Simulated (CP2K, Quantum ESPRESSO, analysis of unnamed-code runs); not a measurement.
**Levels of H_i (4-fold void) in SnO2 (P4_2/mnm), rung by rung (CP2K)**

We place the charge-transition levels of H_i (4-fold void) in SnO2 (P4_2/mnm) with atom-centred orbitals, then repeat the energies at other levels of method to see what holds. Model: a cell of 72 host atoms with 1 H put in.

Main program and level: CP2K 2026.2; CP2K Gaussian and plane waves DFT, PBEsol, SR-DZVP basis, GTH potentials; charged supercells in a uniform background, point-charge correction with alignment at far sites; the defect is named by its starting site, which the atom put in leaves on relaxing, at some charges or all; energies and band edges count from a defect-free reference that was run again at each level.

**What experiment says.**

For SnO2, rutile (undoped SnO2, value from earlier experiment), “Tunable Transparent Conductors Based on SnO2: Theoretical and Experimental Studies of Codoping” (2024, pmc:11656248) quotes earlier work: band gap (band gap of undoped SnO2, quoted experimental value) about 3.6 eV [Literature value quoted in passing in the theory part as a benchmark; sample form …].

### 1. The starting structure

The cell holds 73 atoms: 24 Sn, 48 O and 1 H. Its edges and angles: a = 9.530 Å, b = 9.530 Å, c = 9.622 Å, α = 90.0°, β = 90.0°, γ = 90.0°. It derives from SnO2 (space group P4_2/mnm). Nearest the centre at fractional (-0.004, 0.252, 0.759): H73 at 0.00 Å, O54 at 1.85 Å, O15 at 1.90 Å, O52 at 1.91 Å, O17 at 1.94 Å, Sn49 at 2.45 Å, Sn32 at 2.52 Å, Sn13 at 2.53 Å.

Screening for the image-charge correction: ε∞ = (4.78, 4.78, 4.97), ε0 = (13.78, 13.78, 10.42), from a response run on this crystal (DFPT, PBEsol, Quantum ESPRESSO) at that run's own cell.

The cell's shortest repeat is 9.5 Å.

The lattice is that of the generated start and is not relaxed at this level, so the cell is under some stress. The defect cells started from host positions that belonged to a slightly different cell and were relaxed from there (far atoms can keep part of that offset, which is not corrected); the defect-free reference was therefore run again, with its atoms relaxed in this cell from the symmetric sites after random displacements of about 0.02 Å, and all energies, band edges, site potentials and the largest displacements by state count from it. The distances above are those of the first positions.

### 2. Band edges

Levels are counted from the valence top, which comes from the defect-free supercell, zone centre alone; the energy of the host comes from the defect-free supercell at the defects' own k-points, so that the host's part of the sampling error cancels.

The reference run again (same program, basis, grids and k-point as the defect cells; input and log not shown here) gives a total energy of -23162.550 eV, 3.817 eV below the mismatched cell, a highest filled level at 4.792 eV and a lowest empty one at 5.567 eV on its own zero.

The gap at this level is 0.78 eV. The plane-wave run of the sampling test gives 0.91 eV with the same functional, on its own k-points and positions; whether basis, potentials, k-points or positions make the difference was not traced.

Test of the sampling: at the zone centre alone the host's energy lies 17 meV an atom above its value on a dense mesh of the primitive cell, both taken in plane waves, close enough for the relaxations, while formation energies at this sampling may be off by a tenth of an eV or more.

### 3. Relaxing each charge state

Each state starts from the atoms near the defect displaced at random, so that no symmetry of the ideal site is imposed. An odd electron count needs spin polarisation, and the total moment is held fixed to keep the state apart from its neighbours in spin. Charge 0 is shown in full.

The input, defect.inp:

```
&GLOBAL
  PROJECT defect
  RUN_TYPE GEO_OPT
  PRINT_LEVEL LOW
&END GLOBAL
&FORCE_EVAL
  METHOD QS
  &DFT
    BASIS_SET_FILE_NAME BASIS_MOLOPT
    POTENTIAL_FILE_NAME GTH_POTENTIALS
    UKS T
    MULTIPLICITY 2
    &MGRID
      CUTOFF 500
      REL_CUTOFF 45
      NGRIDS 5
    &END MGRID
    &QS
      METHOD GPW
      EPS_DEFAULT 1.0E-10
      EXTRAPOLATION USE_PREV_P
    &END QS
    &SCF
      SCF_GUESS ATOMIC
      EPS_SCF 1.0E-5
      MAX_SCF 150
      ADDED_MOS 16 16
      CHOLESKY OFF
      EPS_EIGVAL 1.0E-7
      &DIAGONALIZATION ON
        ALGORITHM STANDARD
      &END DIAGONALIZATION
      &MIXING ON
        METHOD BROYDEN_MIXING
        ALPHA 0.2
        BETA 1.5
        NBUFFER 8
      &END MIXING
      &SMEAR ON
        METHOD FERMI_DIRAC
        ELECTRONIC_TEMPERATURE [K] 116.045
        FIXED_MAGNETIC_MOMENT 1
      &END SMEAR
    &END SCF
    &XC
      &XC_FUNCTIONAL
        &GGA_X_PBE_SOL
        &END GGA_X_PBE_SOL
        &GGA_C_PBE_SOL
        &END GGA_C_PBE_SOL
      &END XC_FUNCTIONAL
    &END XC
    &PRINT
      &KPOINTS ON
      &END KPOINTS
      &MULLIKEN ON
        &EACH
          QS_SCF 0
          GEO_OPT 0
          CELL_OPT 0
          MD 0
        &END EACH
        ADD_LAST NUMERIC
      &END MULLIKEN
      &MO ON
        ENERGIES T
        OCCUPATION_NUMBERS T
        &EACH
          QS_SCF 0
          GEO_OPT 0
          CELL_OPT 0
          MD 0
        &END EACH
        ADD_LAST NUMERIC
      &END MO
      &E_DENSITY_CUBE ON
        STRIDE 2 2 2
        &EACH
          QS_SCF 0
          GEO_OPT 0
          CELL_OPT 0
          MD 0
        &END EACH
        ADD_LAST NUMERIC
      &END E_DENSITY_CUBE
      &V_HARTREE_CUBE ON
        STRIDE 2 2 2
        &EACH
          QS_SCF 0
          GEO_OPT 0
          CELL_OPT 0
          MD 0
        &END EACH
        ADD_LAST NUMERIC
      &END V_HARTREE_CUBE
    &END PRINT
  &END DFT
  &SUBSYS
    &CELL
      A 9.5296360000 0.0000000000 0.0000000000
      B 0.0000000000 9.5296360000 0.0000000000
      C 0.0000000000 0.0000000000 9.6224994000
      PERIODIC XYZ
    &END CELL
    &COORD
      Sn  2.3569346667 2.3731520694 1.5538799306
      Sn  -0.0877401381 -0.0659011821 -0.1049100331
      O   0.9354366911 3.8706167123 1.5489531623
      O   3.8202516667 0.8783390694 1.5418909306
      O   1.4333747926 1.4362152746 -0.1349021044
      O   3.2468978755 3.2897269470 -0.1088242916
      Sn  2.3787807267 2.3695829831 4.8790429575
      Sn  -0.0419473333 -0.0454579306 3.1826549306
      O   0.9125912203 3.8898140354 4.7920481975
      O   3.8208886667 0.8795110694 4.8221219306
      O   1.4059150798 1.4096145001 3.2182602964
      O   3.2902216667 3.2933340694 3.1916229306
      Sn  2.4058818122 2.3723281197 8.1020489059
      Sn  -0.0701750804 -0.0104899248 6.4409255657
      O   0.8428692321 3.8761831348 8.1234702937
      O   3.8498183489 0.8390900330 8.1100097182
      O   1.4004313245 1.4813433330 6.4770199205
      O   3.2582818970 3.2608844401 6.4971266225
      Sn  2.3722696667 7.1685520694 1.5569789306
      Sn  -0.0736626897 4.7671687921 -0.1384687730
      O   0.8876456667 8.6474510694 1.5422639306
      O   3.8759056667 5.7176060694 1.5432689306
      O   1.4567406667 6.2303590694 -0.0826950694
      O   3.3033746667 8.0868140694 -0.0830710694
      Sn  2.3696836667 7.1659490694 4.8366349306
      Sn  -0.0493113333 4.7804450694 3.1827929306
      O   0.9293693500 8.6347583238 4.7986583419
      O   3.8349856667 5.6761880694 4.8256289306
      O   1.4549426667 6.2312390694 3.1956509306
      O   3.3054356667 8.0833060694 3.1985089306
      Sn  2.3727446667 7.1677550694 8.1158359306
      Sn  -0.0872125475 4.7920030003 6.4331454537
      O   0.8975006129 8.6373542931 8.0536421710
      O   3.8770926667 5.7179990694 8.1025019306
      O   1.4970587195 6.2119482068 6.4980867468
      O   3.3045216667 8.0840800694 6.4747839306
      Sn  7.1771496667 2.3628770694 1.5571649306
      Sn  4.7598206667 -0.0363959306 -0.0966010694
      O   5.6770496667 3.8162930694 1.5444499306
      O   8.6373900432 0.9258569255 1.5543245439
      O   6.2342007741 1.3947051249 -0.0972765884
      O   8.0675761627 3.2731791884 -0.0525133408
      Sn  7.1718646883 2.3821911486 4.8823473048
      Sn  4.7593486667 -0.0360569306 3.1826999306
      O   5.6750726667 3.8129420694 4.8234099306
      O   8.6638954509 0.8386631551 4.7995705766
      O   6.2426436667 1.4412860694 3.1972749306
      O   8.0499099871 3.3184754909 3.1978962873
      Sn  7.1302488781 2.3629205382 8.0994177377
      Sn  4.7593836667 -0.0361369306 6.4624379306
      O   5.6292638701 3.8343842992 8.1025847264
      O   8.6492631975 0.9011071623 8.1474649774
      O   6.2757261585 1.4367470546 6.4398426433
      O   8.0816861156 3.2729710308 6.5161650038
      Sn  7.1651766667 7.1761890694 1.5555389306
      Sn  4.7726776667 4.7650420694 -0.0957230694
      O   5.6803256667 8.6490590694 1.5429559306
      O   8.6658936667 5.7181870694 1.5428659306
      O   6.2567366667 6.2318250694 -0.0847280694
      O   8.0979846667 8.0998630694 -0.0846990694
      Sn  7.1675896667 7.1779450694 4.8344249306
      Sn  4.7693376667 4.7635900694 3.1849059306
      O   5.6787816667 8.6476750694 4.8224119306
      O   8.6363171261 5.7139439859 4.8619180169
      O   6.2518566667 6.2328410694 3.1990679306
      O   8.0980766667 8.0996840694 3.1952699306
      Sn  7.1661956667 7.1770530694 8.1143819306
      Sn  4.7710496667 4.7620190694 6.4639249306
      O   5.6793596667 8.6485930694 8.1018659306
      O   8.6812304234 5.6774534313 8.0771018551
      O   6.2530416667 6.2325850694 6.4730099306
      O   8.1092007160 8.1299563410 6.5135834051
      H   -0.0101766309 2.3958442937 7.3413134698
    &END COORD
    &KIND Sn
      BASIS_SET DZVP-MOLOPT-SR-GTH-q4
      POTENTIAL GTH-PBE-q4
    &END KIND
    &KIND O
      BASIS_SET DZVP-MOLOPT-SR-GTH-q6
      POTENTIAL GTH-PBE-q6
    &END KIND
    &KIND H
      BASIS_SET DZVP-MOLOPT-SR-GTH-q1
      POTENTIAL GTH-PBE-q1
    &END KIND
    &PRINT
      &ATOMIC_COORDINATES ON
      &END ATOMIC_COORDINATES
      &CELL ON
      &END CELL
    &END PRINT
  &END SUBSYS
  &PRINT
    &FORCES ON
    &END FORCES
  &END PRINT
&END FORCE_EVAL
&MOTION
  &GEO_OPT
    OPTIMIZER BFGS
    MAX_ITER 80
    MAX_FORCE [eV*angstrom^-1] 0.04
    RMS_FORCE [eV*angstrom^-1] 0.04
    MAX_DR 5.0E-2
    RMS_DR 3.0E-2
  &END GEO_OPT
  &PRINT
    &TRAJECTORY ON
    &END TRAJECTORY
    &CELL ON
    &END CELL
    &FORCES ON
    &END FORCES
    &RESTART OFF
    &END RESTART
    &RESTART_HISTORY OFF
    &END RESTART_HISTORY
  &END PRINT
&END MOTION
```

Command:

```bash
$ OMP_NUM_THREADS=1 cp2k.psmp -i defect.inp -o defect.out
```

Numbers of over 12 decimals in the logs are rounded to 6 here.

Log:

```text
CP2K| version string:                                       CP2K version 2026.2
 CP2K| Input file name                                                defect.inp

[...]
GLOBAL| Basis set file name                                        BASIS_MOLOPT
 GLOBAL| Potential file name                                      GTH_POTENTIALS
[...]
GLOBAL| Project name                                                     defect
 GLOBAL| Run type                                                        GEO_OPT
[...]
GLOBAL| Total number of message passing processes                             1
 GLOBAL| Number of threads for this process                                    1
[...]
CELL| Volume [angstrom^3]:                                           873.857298
 CELL| Vector a [angstrom]:       9.530     0.000     0.000   |a| =     9.529636
 CELL| Vector b [angstrom]:       0.000     9.530     0.000   |b| =     9.529636
 CELL| Vector c [angstrom]:       0.000     0.000     9.622   |c| =     9.622499
 CELL| Angle (b,c), alpha [degree]:                                    90.000000
 CELL| Angle (a,c), beta  [degree]:                                    90.000000
 CELL| Angle (a,b), gamma [degree]:                                    90.000000
 CELL| Numerically orthorhombic:                                             YES
 CELL| Periodicity                                                           XYZ

[...]
TOTAL NUMBERS AND MAXIMUM NUMBERS

  Total number of            - Atomic kinds:                                   3
                             - Atoms:                                         73
                             - Shell sets:                                    73
                             - Shells:                                       363
                             - Primitive Cartesian functions:                365
                             - Cartesian basis functions:                   1013
                             - Spherical basis functions:                    941

  Maximum angular momentum of- Orbital basis functions:                        2
                             - Local part of the GTH pseudopotential:          2
                             - Non-local part of the GTH pseudopotential:      4

 MODULE QUICKSTEP: ATOMIC COORDINATES IN ANGSTROM

   Atom Kind Element         X             Y             Z       Z(eff)     Mass
[... as in the input ...]

 SCF PARAMETERS         Density guess:                                    ATOMIC
                        --------------------------------------------------------
                        max_scf:                                             150
                        max_scf_history:                                       0
                        max_diis:                                              4
                        --------------------------------------------------------
                        eps_scf:                                        1.00E-05
                        eps_scf_history:                                0.00E+00
                        eps_diis:                                       1.00E-01
                        eps_eigval:                                     1.00E-07
                        --------------------------------------------------------
                        level_shift [a.u.]:                             0.000000
                        added MOs                                        16   16
                        --------------------------------------------------------
                        Mixing method:                            BROYDEN_MIXING
                                                charge density mixing in g-space
                        --------------------------------------------------------
                        Smear method:                                FERMI_DIRAC
                        Electronic temperature [K]:                        116.0
[...]
Spin 2

 Number of electrons:                                                        192
 Number of occupied orbitals:                                                192
 Number of molecular orbitals:                                               208

 Number of orbital functions:                                                941
 Number of independent orbital functions:                                    941

 SCF WAVEFUNCTION OPTIMIZATION

  Step     Update method    Convergence         Total energy    Change
  ------------------------------------------------------------------------------
     1 Broy./Diag. 0.20E+00     0.00003828      -851.8183352123 -8.52E+02
     2 Broy./Diag. 0.20E+00     0.00000949      -851.8184422321 -1.07E-04

  *** SCF run converged in     2 steps ***

  Electronic density on regular grids:       -384.9999999979        0.0000000021
  Core density on regular grids:              384.9999999499       -0.0000000501
  Total charge density on r-space grids:       -0.0000000480
  Total charge density g-space grids:          -0.0000000480

  Overlap energy of the core charge distribution:               1.99304e-06
  Self energy of the core charge distribution:              -2173.717009
  Core Hamiltonian energy:                                    610.273759
  Hartree energy:                                             905.948310
  Exchange-correlation energy:                               -194.323504
  Electronic entropic energy:                                  -0.000000
  Fermi energy:                                                 0.251280

  Total energy:                                              -851.818442
  Total energy (extrapolated to T->0):                       -851.818442

 MO| ALPHA EIGENVALUES AND OCCUPATION NUMBERS
 MO|
 MO|  Index      Eigenvalue [a.u.]        Eigenvalue [eV]             Occupation
 [... lower levels ...]
 MO|    184               0.149409               4.065639               1.000000
 MO|    185               0.149712               4.073884               1.000000
 MO|    186               0.152282               4.143802               1.000000
 MO|    187               0.153412               4.174553               1.000000
 MO|    188               0.154050               4.191906               1.000000
 MO|    189               0.154791               4.212081               1.000000
[...]
MO| Sum:                                                             193.000000
 MO| E(Fermi):            0.308430 a.u.          8.392814 eV
 MO| Band gap:            0.116309 a.u.          3.164932 eV

 MO| BETA EIGENVALUES AND OCCUPATION NUMBERS
 MO|
 MO|  Index      Eigenvalue [a.u.]        Eigenvalue [eV]             Occupation
 [... lower levels ...]
[...]
MO|    206               0.380011              10.340623               0.000000
 MO|    207               0.380341              10.349616               0.000000
 MO|    208               0.382279              10.402346               0.000000
 MO| Sum:                                                             192.000000
 MO| E(Fermi):            0.194129 a.u.          5.282514 eV
 MO| Band gap:            0.029440 a.u.          0.801099 eV

  Integrated spin density:                                          1.0000000000
  Integrated absolute spin density:                                 1.0511300459

 The sum of alpha and beta density is written in Cube    file format to the file:

 defect-ELECTRON_DENSITY-1_18.cube

 The spin density is written in Cube    file format to the file:

 defect-SPIN_DENSITY-1_18.cube

 !-----------------------------------------------------------------------------!
                     Mulliken Population Analysis

 #  Atom  Element  Kind  Atomic population (alpha,beta) Net charge  Spin moment
       1     Sn       1         1.196351     1.144255     1.659394     0.052096
       2     Sn       1         1.200648     1.149117     1.650235     0.051530
       3     O        2         3.411734     3.417151    -0.828885    -0.005417
       4     O        2         3.414471     3.419706    -0.834177    -0.005235
       5     O        2         3.413798     3.419206    -0.833004    -0.005408
       6     O        2         3.415100     3.419260    -0.834360    -0.004161
[...]
71     O        2         3.416924     3.421856    -0.838780    -0.004932
      72     O        2         3.415222     3.420509    -0.835730    -0.005287
      73     H        3         0.405473     0.403649     0.190878     0.001824
 # Total charge and spin      193.000000   192.000000    -0.000000     1.000000

 !-----------------------------------------------------------------------------!

 ENERGY| Total FORCE_EVAL ( QS ) energy [hartree]           -851.818442
```

Elapsed: 1.8 h, on 1 thread of Arm Neoverse V2, shared host; peak memory 3 GiB.

The trajectory file begins after the first move, so step 0 below is not the start; the moves count from the displaced start. The last entry is the final structure solved once more.

Relaxation path:

| step | energy less that of the first step (eV) |
| --- | --- |
| 0 | 0.0000 |
| 1 | -1.0118 |
| 2 | -1.2811 |
| 3 | -1.5950 |
| 4 | -1.7640 |
| 5 | -2.1541 |
| 6 | -1.8685 |
| 7 | -2.3199 |
| 8 | -2.3629 |
| 9 | -2.4212 |
| 10 | -2.4445 |
| 11 | -2.4600 |
| 12 | -2.4745 |
| 13 | -2.4858 |
| 14 | -2.4951 |
| 15 | -2.5006 |
| 16 | -2.5056 |
| 17 | -2.5093 |
| 18 | -2.5122 |

The atoms that moved most (Å, the mean shift of all atoms taken out):

| atom | dx | dy | dz | length |
| --- | --- | --- | --- | --- |
| H73 | 0.127 | 0.357 | 0.665 | 0.766 |
| O15 | -0.119 | -0.306 | -0.118 | 0.349 |
| O52 | 0.098 | 0.221 | -0.146 | 0.282 |
| Sn20 | 0.006 | 0.035 | 0.181 | 0.184 |
| Sn13 | 0.112 | -0.063 | -0.093 | 0.159 |
| Sn2 | 0.097 | 0.078 | 0.091 | 0.154 |
| O5 | 0.055 | 0.021 | 0.106 | 0.121 |
| O69 | 0.029 | -0.054 | -0.098 | 0.116 |

Neighbours of H73 at the end:

| atom | distance (Å) |
| --- | --- |
| O15 | 1.018 |
| O52 | 1.862 |
| O54 | 2.330 |
| O42 | 2.339 |
| Sn13 | 2.442 |
| O5 | 2.466 |
| O17 | 2.471 |
| Sn49 | 2.616 |
| Sn32 | 2.634 |
| Sn20 | 2.642 |

Among the atoms that came to bonding distance: O15–H73 1.02 Å (from 1.88).

Energies on the run's own zero. States near gap, by row:

| spin | k | band | energy (eV) | filled by count |
| --- | --- | --- | --- | --- |
| up | 0 | 189 | 4.212 | 1 |
| up | 0 | 190 | 4.237 | 1 |
| up | 0 | 191 | 4.251 | 1 |
| up | 0 | 192 | 4.79 | 1 |
| up | 0 | 193 | 5.547 | 1 |
| up | 0 | 194 | 8.712 | 0 |
| up | 0 | 195 | 8.79 | 0 |
| up | 0 | 196 | 8.85 | 0 |
| up | 0 | 197 | 8.868 | 0 |
| down | 0 | 188 | 4.202 | 1 |
| down | 0 | 189 | 4.223 | 1 |
| down | 0 | 190 | 4.247 | 1 |
| down | 0 | 191 | 4.261 | 1 |
| down | 0 | 192 | 4.8 | 1 |
| down | 0 | 193 | 5.601 | 0 |
| down | 0 | 194 | 8.757 | 0 |
| down | 0 | 195 | 8.835 | 0 |
| down | 0 | 196 | 8.893 | 0 |

(Part 1 of 3 ends here.)

[Logs are printed without paths, hosts, clocks, repeated set-up lines and the standing remarks that a program may print on its own settings, such as how far it seeks lower states.]

[Hosts, paths, dates, database ids (printed as entryN), source tags and the programs' standing remarks are cut or masked in the printed files.]

[For some hosts the program warned that the k-mesh of the response run may be too coarse for force constants and the static dielectric constant; such warnings are not shown here.]

[Charge tables in the logs are Mulliken or Hirshfeld populations, whose sizes and signs can differ; where basis functions stand at a vacancy, SIESTA counts their charge against the missing atom's valence.]

[In relaxation paths of CP2K, step 0 can be the structure after the first move, since the trajectory file begins there, and the last row can be the final structure solved once more.]

[This study's Quantum ESPRESSO runs used version 7.5.]
